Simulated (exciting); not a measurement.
# Electron–core-hole interaction in the Zn K spectrum of ZnGa2S4

How far do the exchange and direct terms reshape the Zn K edge of ZnGa2S4?

Method: X-ray absorption, core-level Bethe-Salpeter equation, exchange and statically screened direct term, Tamm-Dancoff, all-electron LAPW+lo LDA, in exciting sodium.

### Step 1. The starting structure

The structure is tetragonal, space group P-42m (No. 111). Conventional cell: a = 5.195 Å, b = 5.195 Å, c = 5.369 Å, α = 90.00°, β = 90.00°, γ = 90.00°. Nearest to Ga lie 4 S at 2.29 Å. Zn has 4 S at 2.33 Å nearest. Nearest to S lie 2 Ga at 2.29 Å and 1 Zn at 2.33 Å. Farther neighbours and most contacts between anions are not listed.

Coordinates:

```cif
data_structure
_symmetry_space_group_name_H-M 'P-42m'
_symmetry_Int_Tables_number 111
_cell_length_a 5.1945
_cell_length_b 5.1945
_cell_length_c 5.3687
_cell_angle_alpha 90.000
_cell_angle_beta 90.000
_cell_angle_gamma 90.000
_cell_volume 144.86
loop_
_atom_site_label
_atom_site_type_symbol
_atom_site_symmetry_multiplicity
_atom_site_Wyckoff_symbol
_atom_site_fract_x
_atom_site_fract_y
_atom_site_fract_z
_atom_site_occupancy
Ga1 Ga 2 f 0.50000 0.00000 0.50000 1
Zn1 Zn 1 a 0.00000 0.00000 0.00000 1
S1 S 4 n 0.73767 0.26233 0.75524 1
```

Differences between curves are given as r.m.s. difference over r.m.s. height.

### Step 2. Ground state

The species files are the program's own, with muffin-tin radii set in the input.

input.xml

```
<input>
  <title>ZnGa2S4</title>
  <structure speciespath="." autormt="false" epslat="1.0e-5">
    <crystal>
      <basevect>9.8162275548 0.0000000000 0.0000000000</basevect>
      <basevect>0.0000000000 9.8162275548 0.0000000000</basevect>
      <basevect>0.0000000000 0.0000000000 10.1453615696</basevect>
    </crystal>
    <species speciesfile="Ga.xml" rmt="2.240">
      <atom coord="0.5000000000 0.0000000000 0.5000000000"/>
      <atom coord="0.0000000000 0.5000000000 0.5000000000"/>
    </species>
    <species speciesfile="Zn.xml" rmt="2.300">
      <atom coord="0.0000000000 0.0000000000 0.0000000000"/>
    </species>
    <species speciesfile="S.xml" rmt="1.964">
      <atom coord="0.7376746200 0.2623253800 0.7552439300"/>
      <atom coord="0.2623253800 0.7376746200 0.7552439300"/>
      <atom coord="0.2623253800 0.2623253800 0.2447560700"/>
      <atom coord="0.7376746200 0.7376746200 0.2447560700"/>
    </species>
  </structure>
  <groundstate do="fromscratch" xctype="LDA_PW" ngridk="3 3 3" rgkmax="6.5" gmaxvr="14" nempty="8" swidth="0.001" maxscl="100" epsengy="1e-5"/>
</input>
```

Launch:

```console
> OMP_NUM_THREADS=1 mpirun -n 2 exciting
```

Numbers of over 12 decimals in the logs are rounded to 6 here.

The log of the run:

```text
EXCITING SODIUM started
********************************************************************************
* Ground-state run starting from atomic densities                              *
********************************************************************************
+ Starting initialization                                                      +
[... lattice and species ...]
 Spin treatment                             :    spin-unpolarised
 Number of Bravais lattice symmetries       :      16
[...]
valence-band maximum at    1      0.0000  0.0000  0.0000
     conduction-band minimum at    1      0.0000  0.0000  0.0000
+ Self-consistent loop stopped                                                 +
 STATE.OUT is written
********************************************************************************
* Groundstate module stopped                                                   *
********************************************************************************
 Total time spent (seconds)                 :        79.51
| EXCITING SODIUM stopped                                                      =
[key lines of the parts left out:]
Total energy                               :     -7268.30957773
Fermi energy                               :         0.14441698
```

Elapsed: 81 s, on 2 MPI ranks of Arm Neoverse V1, shared host.

The mesh shows a gap of 1.82 eV. Core levels (Dirac, from the valence top):

```csv
atom,level,energy (eV)
Zn,2s1/2,-1151.4
Zn,2p1/2,-1014.7
Zn,2p3/2,-990.9
Zn,3s1/2,-124.2
```

### Step 3. A richer basis for the empty states

Each species file gets more local orbitals, built from u and its energy derivative at 0.15 Ha and u at 0.9 Ha.

input.xml is that of step 2.

SPECIES.xml, added lines

```
<lo l="L">  <!-- L = 0, 1, 2 -->
  <wf matchingOrder="0" trialEnergy="0.1500" searchE="false"/>
  <wf matchingOrder="1" trialEnergy="0.1500" searchE="false"/>
  <wf matchingOrder="0" trialEnergy="0.9000" searchE="false"/>
</lo>
```

Launch:

```console
> OMP_NUM_THREADS=1 mpirun -n 2 exciting
```

The log of the run:

```text
EXCITING SODIUM started
********************************************************************************
* Ground-state run starting from atomic densities                              *
********************************************************************************
+ Starting initialization                                                      +
[... lattice and species ...]
 Spin treatment                             :    spin-unpolarised
 Number of Bravais lattice symmetries       :      16
[...]
valence-band maximum at    1      0.0000  0.0000  0.0000
     conduction-band minimum at    1      0.0000  0.0000  0.0000
+ Self-consistent loop stopped                                                 +
 STATE.OUT is written
********************************************************************************
* Groundstate module stopped                                                   *
********************************************************************************
 Total time spent (seconds)                 :        79.65
| EXCITING SODIUM stopped                                                      =
[key lines of the parts left out:]
Total energy                               :     -7268.31205216
Fermi energy                               :         0.14480724
```

Wall time 81 s (2 MPI ranks).

Against the first ground state the total energy moves by -10 meV an atom and the gap by 0.00 eV.

### Step 4. Screening, kernels and BSE for Zn atom 3

The absorber has 4 S at 2.33 Å (tetrahedral, site symmetry -42m).

input.xml, as its differences from that of step 3:

```diff
@@ -22,3 +22,20 @@
   </structure>
-  <groundstate do="fromscratch" xctype="LDA_PW" ngridk="3 3 3" rgkmax="6.5" gmaxvr="14" nempty="8" swidth="0.001" maxscl="100" epsengy="1e-5"/>
+  <groundstate do="skip" xctype="LDA_PW" ngridk="3 3 3" rgkmax="6.5" gmaxvr="14" nempty="8" swidth="0.001" maxscl="100" epsengy="1e-5"/>
+  <xs xstype="BSE" ngridk="3 3 2" ngridq="3 3 2" vkloff="0.097 0.273 0.493" rgkmax="6.5" nempty="52" gqmax="3" lmaxapwwf="5" lmaxemat="2" broad="0.03050" tevout="true">
+    <energywindow intv="348.758 350.375" points="439"/>
+    <screening screentype="full" nempty="85"/>
+    <BSE xas="true" xasspecies="2" xasatom="1" xasedge="K" bsetype="singlet" nstlxas="1 48"/>
+    <qpointset>
+      <qpoint>0 0 0</qpoint>
+    </qpointset>
+    <plan>
+      <doonly task="xsgeneigvec"/>
+      <doonly task="writepmatxs"/>
+      <doonly task="scrgeneigvec"/>
+      <doonly task="scrwritepmat"/>
+      <doonly task="screen"/>
+      <doonly task="scrcoulint"/>
+      <doonly task="exccoulint"/>
+    </plan>
+  </xs>
 </input>
```

input.xml for the last start (plan only)

```
  <plan>
    <doonly task="bse"/>
  </plan>
```

Launch:

```console
> OMP_NUM_THREADS=1 mpirun -n 2 exciting
> OMP_NUM_THREADS=2 exciting
```

The log of the run:

```text
| EXCITING SODIUM started for task xsgeneigvec ( 301)                          =
One-shot GS runs for BSE calculations
One-shot GS runs for k+qmt/2 grids
Info(xsgeneigvec): Generating eigenvectors for Q-point      1
Info(xsgeneigvec): Generation of eigenvectors finished
| EXCITING SODIUM started for task writepmatxs ( 320)                          =
Info(writepmatxs): Momentum matrix elements finished
| EXCITING SODIUM started for task scrgeneigvec ( 401)                         =
One-shot GS runs for BSE calculations
One-shot GS runs for k+qmt/2 grids
[...]
Info(setup_bse_block): Setting up RR part of hamiltonian
Info(setup_bse_block): Singlet spin state
Info(bse): Diagonalizing RR Hamiltonian (TDA)
Info(bse): Invoking Lapack routine ZHEEVR
      1728 eigen solutions found in the interval:
         i1=       1 i2=    1728
Info(bse): Writing excition energies and oscillator strengths to text file.
Info(makespectrum_dist): Making spectrum using formula for coupling with time reversed AR basis.
Info(makespectrum_dist): Using formalism for vanishing momentum transfer.
Info(writederived): Writing quantities derived from the macroscopic dielectric function.
Info(bselauncher): Spectrum finished for iqmt=  1
Info(bselauncher): All done for BSE type singlet
```

Run time: 26 min. Hardware: 2 MPI ranks.

Wall time by task: xsgeneigvec 13 s, writepmatxs 9.7 s, scrgeneigvec 11 s, scrwritepmat 6.2 s, screen 3.3 min, scrcoulint 4.1 min, exccoulint 18 min, bse 7.1 s.

The Zn K spectrum of Zn atom 3 (energy from the Kohn–Sham onset, core level to the lowest empty state found on the meshes used, 9502.19 eV; the ground-state mesh sets it, and the shifted mesh has its lowest transition 0.95 eV above it; Im ε scaled to the maximum of the singlet run; cut below the end of the band set):

```csv
E (eV),isotropic,ε ⊥ c,ε ∥ c
-6.0,0.02,0.02,0.02
-5.5,0.02,0.03,0.02
-5.0,0.03,0.03,0.03
-4.5,0.03,0.03,0.03
-4.0,0.04,0.04,0.03
-3.5,0.04,0.04,0.04
-3.0,0.05,0.05,0.04
-2.5,0.06,0.06,0.05
-2.0,0.07,0.08,0.06
-1.5,0.09,0.10,0.07
-1.0,0.12,0.13,0.09
-0.5,0.17,0.20,0.12
0.0,0.26,0.31,0.16
0.5,0.39,0.47,0.24
1.0,0.49,0.57,0.34
1.5,0.56,0.59,0.48
2.0,0.61,0.59,0.64
2.5,0.68,0.61,0.82
3.0,0.82,0.67,1.11
3.5,0.96,0.79,1.29
4.0,1.00,0.89,1.21
4.5,0.90,0.86,0.98
5.0,0.74,0.75,0.71
5.5,0.63,0.67,0.55
6.0,0.57,0.62,0.45
6.5,0.55,0.63,0.38
7.0,0.56,0.66,0.35
7.5,0.54,0.63,0.35
8.0,0.51,0.58,0.37
8.5,0.52,0.58,0.42
9.0,0.55,0.58,0.51
9.5,0.55,0.53,0.61
10.0,0.54,0.47,0.68
10.5,0.53,0.46,0.68
11.0,0.54,0.49,0.65
11.5,0.56,0.52,0.62
12.0,0.56,0.54,0.60
12.5,0.57,0.56,0.59
13.0,0.57,0.56,0.58
13.5,0.54,0.55,0.52
14.0,0.51,0.53,0.46
14.5,0.47,0.47,0.47
15.0,0.45,0.42,0.51
15.5,0.45,0.41,0.52
16.0,0.44,0.41,0.50
16.5,0.44,0.42,0.48
17.0,0.46,0.45,0.49
```

Maxima (height): 3.9 eV (1.00), 9.2 eV (0.56) and 12.8 eV (0.57).

The Hamiltonian has 1728 rows. The lowest groups of eigenvalues and the brightest ones, on the scale above (the program counts from the shifted mesh's onset, 0.95 eV higher). Core spinors bring spin-forbidden partners, so dark means forbidden by spin or by symmetry, and the shifted mesh splits states that symmetry would keep together:

```csv
energy (eV),states within 10 meV,relative strength
0.293,2,4.9e-4
0.481,2,0.54
0.507,2,0.057
0.556,4,0.74
0.592,2,0.025
0.656,2,0.0047
3.477,2,0.91
4.036,4,0.97
4.195,2,1.00
4.271,2,0.84
5.280,2,0.59
```

### Step 5. Independent particles

input.xml, as its differences from that of step 4:

```diff
@@ -26,3 +26,3 @@
     <screening screentype="full" nempty="85"/>
-    <BSE xas="true" xasspecies="2" xasatom="1" xasedge="K" bsetype="singlet" nstlxas="1 48"/>
+    <BSE xas="true" xasspecies="2" xasatom="1" xasedge="K" bsetype="IP" nstlxas="1 48"/>
     <qpointset>
@@ -31,9 +31,3 @@
     <plan>
-      <doonly task="xsgeneigvec"/>
-      <doonly task="writepmatxs"/>
-      <doonly task="scrgeneigvec"/>
-      <doonly task="scrwritepmat"/>
-      <doonly task="screen"/>
-      <doonly task="scrcoulint"/>
-      <doonly task="exccoulint"/>
+      <doonly task="bse"/>
     </plan>
```

Launch:

```console
> OMP_NUM_THREADS=2 exciting
```

The log of the run:

```text
| EXCITING SODIUM started for task bse ( 445)                                  =
Info(bselauncher): Init time:    1.195730
Info(bselauncher): Setting up and diagonalizing BSE Hamiltonian.
Info(bselauncher): Using momentum transfer vectors from list :   1 to  1
Info(bselauncher): Distributing qmt-points over   1 processes.
Info(bselauncher): BSE type: IP
Info(bselauncher): Momentum transfer list index: iqmt=  1
Info(bselauncher): Momentum transfer: vqmtl=   0.000   0.000   0.000
Info(bse): Inspecting occupations...
Info(setranges_modxs): Number of non-reduced k-points:       18
[...]
highest unoccupied state:  82
  Opening gap with a scissor of:      0.000/H      0.000/eV
Info(select_transitions): Number of participating transitions:    1728
Info(bse): Selecting transitions...
Info(bse):bsegap (eV):  9503.134505
Info(bse): IP requested, nothing much to do
Info(bse): Writing excition energies and oscillator strengths to text file.
Info(makespectrum_dist): Making spectrum using formula for coupling with time reversed AR basis.
Info(makespectrum_dist): Using formalism for vanishing momentum transfer.
Info(writederived): Writing quantities derived from the macroscopic dielectric function.
Info(bselauncher): Spectrum finished for iqmt=  1
Info(bselauncher): All done for BSE type IP
```

It took 3 s on 2 threads.

Maxima (height): 5.4 eV (0.85), 7.8 eV (0.60), 9.9 eV (0.59) and 13.9 eV (0.67). Against the singlet run the r.m.s. difference is 40 %. Moving the earlier curve by +2.0 eV leaves 17 %. The highest maximum lies at 5.4 eV (0.85), against 3.9 eV (1.00).

### Step 6. Exchange alone

input.xml, as its differences from that of step 5:

```diff
@@ -26,3 +26,3 @@
     <screening screentype="full" nempty="85"/>
-    <BSE xas="true" xasspecies="2" xasatom="1" xasedge="K" bsetype="IP" nstlxas="1 48"/>
+    <BSE xas="true" xasspecies="2" xasatom="1" xasedge="K" bsetype="RPA" nstlxas="1 48"/>
     <qpointset>
```

Launch:

```console
> OMP_NUM_THREADS=2 exciting
```

The log of the run:

```text
| EXCITING SODIUM started for task bse ( 445)                                  =
Info(bselauncher): Init time:    1.267454
Info(bselauncher): Setting up and diagonalizing BSE Hamiltonian.
Info(bselauncher): Using momentum transfer vectors from list :   1 to  1
Info(bselauncher): Distributing qmt-points over   1 processes.
Info(bselauncher): BSE type: RPA
Info(bselauncher): Momentum transfer list index: iqmt=  1
Info(bselauncher): Momentum transfer: vqmtl=   0.000   0.000   0.000
Info(bse): Inspecting occupations...
Info(setranges_modxs): Number of non-reduced k-points:       18
[...]
Info(setup_bse_block): Setting up RR part of hamiltonian
Info(setup_bse_block): Using RPA approximation
Info(bse): Diagonalizing RR Hamiltonian (TDA)
Info(bse): Invoking Lapack routine ZHEEVR
      1728 eigen solutions found in the interval:
         i1=       1 i2=    1728
Info(bse): Writing excition energies and oscillator strengths to text file.
Info(makespectrum_dist): Making spectrum using formula for coupling with time reversed AR basis.
Info(makespectrum_dist): Using formalism for vanishing momentum transfer.
Info(writederived): Writing quantities derived from the macroscopic dielectric function.
Info(bselauncher): Spectrum finished for iqmt=  1
Info(bselauncher): All done for BSE type RPA
```

Elapsed: 7.5 s, on 2 threads.

Maxima (height): 5.4 eV (0.85), 7.8 eV (0.60), 9.9 eV (0.59) and 13.9 eV (0.67). The spectrum is that of the independent-particle run within 1 %.

### Step 7. Broadening

Changed against the first singlet run: half width (eV) from 0.83 to 2.49.

input.xml, as its differences from that of step 6:

```diff
@@ -23,6 +23,6 @@
   <groundstate do="skip" xctype="LDA_PW" ngridk="3 3 3" rgkmax="6.5" gmaxvr="14" nempty="8" swidth="0.001" maxscl="100" epsengy="1e-5"/>
-  <xs xstype="BSE" ngridk="3 3 2" ngridq="3 3 2" vkloff="0.097 0.273 0.493" rgkmax="6.5" nempty="52" gqmax="3" lmaxapwwf="5" lmaxemat="2" broad="0.03050" tevout="true">
+  <xs xstype="BSE" ngridk="3 3 2" ngridq="3 3 2" vkloff="0.097 0.273 0.493" rgkmax="6.5" nempty="52" gqmax="3" lmaxapwwf="5" lmaxemat="2" broad="0.09151" tevout="true">
     <energywindow intv="348.758 350.375" points="439"/>
     <screening screentype="full" nempty="85"/>
-    <BSE xas="true" xasspecies="2" xasatom="1" xasedge="K" bsetype="RPA" nstlxas="1 48"/>
+    <BSE xas="true" xasspecies="2" xasatom="1" xasedge="K" bsetype="singlet" nstlxas="1 48"/>
     <qpointset>
```

Launch:

```console
> OMP_NUM_THREADS=2 exciting
```

The log of the run:

```text
| EXCITING SODIUM started for task bse ( 445)                                  =
Info(bselauncher): Init time:    1.203506
Info(bselauncher): Setting up and diagonalizing BSE Hamiltonian.
Info(bselauncher): Using momentum transfer vectors from list :   1 to  1
Info(bselauncher): Distributing qmt-points over   1 processes.
Info(bselauncher): BSE type: singlet
Info(bselauncher): Momentum transfer list index: iqmt=  1
Info(bselauncher): Momentum transfer: vqmtl=   0.000   0.000   0.000
Info(bse): Inspecting occupations...
[...]
Info(setup_bse_block): Setting up RR part of hamiltonian
Info(setup_bse_block): Singlet spin state
Info(bse): Diagonalizing RR Hamiltonian (TDA)
Info(bse): Invoking Lapack routine ZHEEVR
      1728 eigen solutions found in the interval:
         i1=       1 i2=    1728
Info(bse): Writing excition energies and oscillator strengths to text file.
Info(makespectrum_dist): Making spectrum using formula for coupling with time reversed AR basis.
Info(makespectrum_dist): Using formalism for vanishing momentum transfer.
Info(writederived): Writing quantities derived from the macroscopic dielectric function.
Info(bselauncher): Spectrum finished for iqmt=  1
Info(bselauncher): All done for BSE type singlet
```

The job ended after 9 s (2 threads).

The spectrum differs from the singlet run by 22 % r.m.s. The highest maximum lies at 4.1 eV (0.62), against 3.9 eV (1.00). Only the width of each line changes; the area stays. A table step wider than the lines misses their tops.

```csv
E (eV),first run,this run
-11.0,0.01,0.03
-10.0,0.01,0.03
-9.0,0.01,0.04
-8.0,0.02,0.05
-7.0,0.02,0.05
-6.0,0.02,0.06
-5.0,0.03,0.08
-4.0,0.04,0.10
-3.0,0.05,0.12
-2.0,0.07,0.16
-1.0,0.12,0.22
0.0,0.26,0.31
1.0,0.49,0.41
2.0,0.61,0.50
3.0,0.82,0.58
4.0,1.00,0.62
5.0,0.74,0.60
6.0,0.57,0.56
7.0,0.56,0.53
8.0,0.51,0.51
9.0,0.55,0.50
10.0,0.54,0.50
11.0,0.54,0.49
12.0,0.56,0.49
13.0,0.57,0.47
14.0,0.51,0.45
15.0,0.45,0.42
16.0,0.44,0.40
17.0,0.46,0.38
```

### Step 8. Ground state with other settings

In this try the input is made faulty on purpose, to show what that does.

input.xml, as its differences from that of step 7:

```diff
@@ -22,14 +22,3 @@
   </structure>
-  <groundstate do="skip" xctype="LDA_PW" ngridk="3 3 3" rgkmax="6.5" gmaxvr="14" nempty="8" swidth="0.001" maxscl="100" epsengy="1e-5"/>
-  <xs xstype="BSE" ngridk="3 3 2" ngridq="3 3 2" vkloff="0.097 0.273 0.493" rgkmax="6.5" nempty="52" gqmax="3" lmaxapwwf="5" lmaxemat="2" broad="0.09151" tevout="true">
-    <energywindow intv="348.758 350.375" points="439"/>
-    <screening screentype="full" nempty="85"/>
-    <BSE xas="true" xasspecies="2" xasatom="1" xasedge="K" bsetype="singlet" nstlxas="1 48"/>
-    <qpointset>
-      <qpoint>0 0 0</qpoint>
-    </qpointset>
-    <plan>
-      <doonly task="bse"/>
-    </plan>
-  </xs>
+  <groundstate do="fromscratch" xctype="LDA_PW" ngridk="3 3 3" rgkmax="4.5" gmaxvr="14" nempty="8" swidth="0.001" maxscl="100" epsengy="1e-5"/>
 </input>
```

SPECIES.xml, added lines is that of step 3.

Launch:

```console
> OMP_NUM_THREADS=1 mpirun -n 2 exciting
```

The log of the run:

```text
EXCITING SODIUM started
********************************************************************************
* Ground-state run starting from atomic densities                              *
********************************************************************************
+ Starting initialization                                                      +
[... lattice and species ...]
 Spin treatment                             :    spin-unpolarised
 Number of Bravais lattice symmetries       :      16
[...]
valence-band maximum at    1      0.0000  0.0000  0.0000
     conduction-band minimum at    1      0.0000  0.0000  0.0000
+ Self-consistent loop stopped                                                 +
 STATE.OUT is written
********************************************************************************
* Groundstate module stopped                                                   *
********************************************************************************
 Total time spent (seconds)                 :        40.63
| EXCITING SODIUM stopped                                                      =
[key lines of the parts left out:]
Total energy                               :     -7267.94458368
Fermi energy                               :         0.13380186
```

The job ended after 42 s (2 MPI ranks).

Against the second ground state the total energy moves by 1428 meV an atom and the gap by 0.03 eV.

[end of part 1 of 2]

[Banner, clock and machine lines of the logs are left out without a mark of their own.]

[Logs are printed without paths, hosts, clocks, repeated set-up lines and the standing remarks that a program may print on its own settings, such as how far it seeks lower states.]

[Hosts, paths, dates, database ids (printed as entryN), source tags and the programs' standing remarks are cut or masked in the printed files.]
